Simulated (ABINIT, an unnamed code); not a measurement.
Two runs on BN (P6_3/mmc).

It takes space group P6_3/mmc (No. 194, hexagonal). The conventional cell has a = 2.504 Å, b = 2.504 Å, c = 6.661 Å, α = 90.00°, β = 90.00°, γ = 120.00°. Nearest to B lie 3 N at 1.45 Å. N has 3 B at 1.45 Å nearest. Farther neighbours and most contacts between anions are not listed.

```xyz
4
Lattice="2.5040 0.0000 0.0000 -1.2520 2.1685 0.0000 0.0000 0.0000 6.6612" Properties=species:S:1:pos:R:3 pbc="T T T"
B     0.0000    1.4457    1.6653
B     1.2520    0.7228    4.9959
N     0.0000    1.4457    4.9959
N     1.2520    0.7228    1.6653
```

The cell and positions come from the Crystallography Open Database and are kept as given unless a step says otherwise.

The first (ABINIT, G0W0 on PBE, norm-conserving files, 6×6×4 mesh, 140 bands, screening to 212.2 eV, Godby-Needs plasmon pole) moved the gap on the mesh from 4.31 eV to 5.79 eV.

What gap does the second give (ABINIT, G0W0 on PBE, norm-conserving files, 6×6×4 mesh, 140 bands, screening to 212.2 eV, von der Linden-Horsch plasmon pole)?

5.79 eV, that is +0.002 eV from the first. These two treatments agree here; that need not hold for other pole counts or grids.

In the G0W0 run levels were corrected at 3 k points alone, so a gap called «on the mesh» is the least over those, and an edge elsewhere would be missed.

The 6×6×4 mesh is coarse for this cell, which bears on the long-range parts of exchange and screening.

Measured cost of this study's runs, whether or not they are used above (ABINIT, PBE, BN, 4 atoms, cutoff 36 Ha), all on 8 MPI ranks of Intel Xeon Platinum 8375C at 2.90GHz (Ice Lake), shared host:

| run | k-mesh | bands | screening cutoff | frequencies | runs | wall time |
| --- | --- | --- | --- | --- | --- | --- |
| SCF | 9×9×4 | – | – | – | 1 | 18 s |
| states at fixed density | 6×6×4 | 340 | – | – | 1 | 69 s |
| screening | 6×6×4 | 140 | 7.8 Ha | plasmon pole | 1 | 2.7 min |
| G0W0 self-energy | 6×6×4 | 140 | 7.8 Ha | plasmon pole | 2 | 19 to 36 s each |

Each time is that of one step. Some steps read the files of earlier runs, which need not all be listed here.

[Paths, hosts, dates, memory and timing lines, banners, echoed tables and standing remarks are left out of the program output.]

[Logs are printed without paths, hosts, clocks, repeated set-up lines and the standing remarks that a program may print on its own settings, such as how far it seeks lower states.]

[Runs of the session that timed out or met a known fault of the program may be left out.]

[Hosts, paths, dates, database ids (printed as entryN), source tags and the programs' standing remarks are cut or masked in the printed files.]

[G0W0 gaps are taken among the corrected bands and points alone; a level outside them can change the order at an edge.]

[Where the unnamed code stands beside ABINIT at settings called matched, ABINIT's density can come from a denser mesh and the files from another edition; pairs whose starting gaps differed by over 0.03 eV were left out, so agreement reads better than it is.]
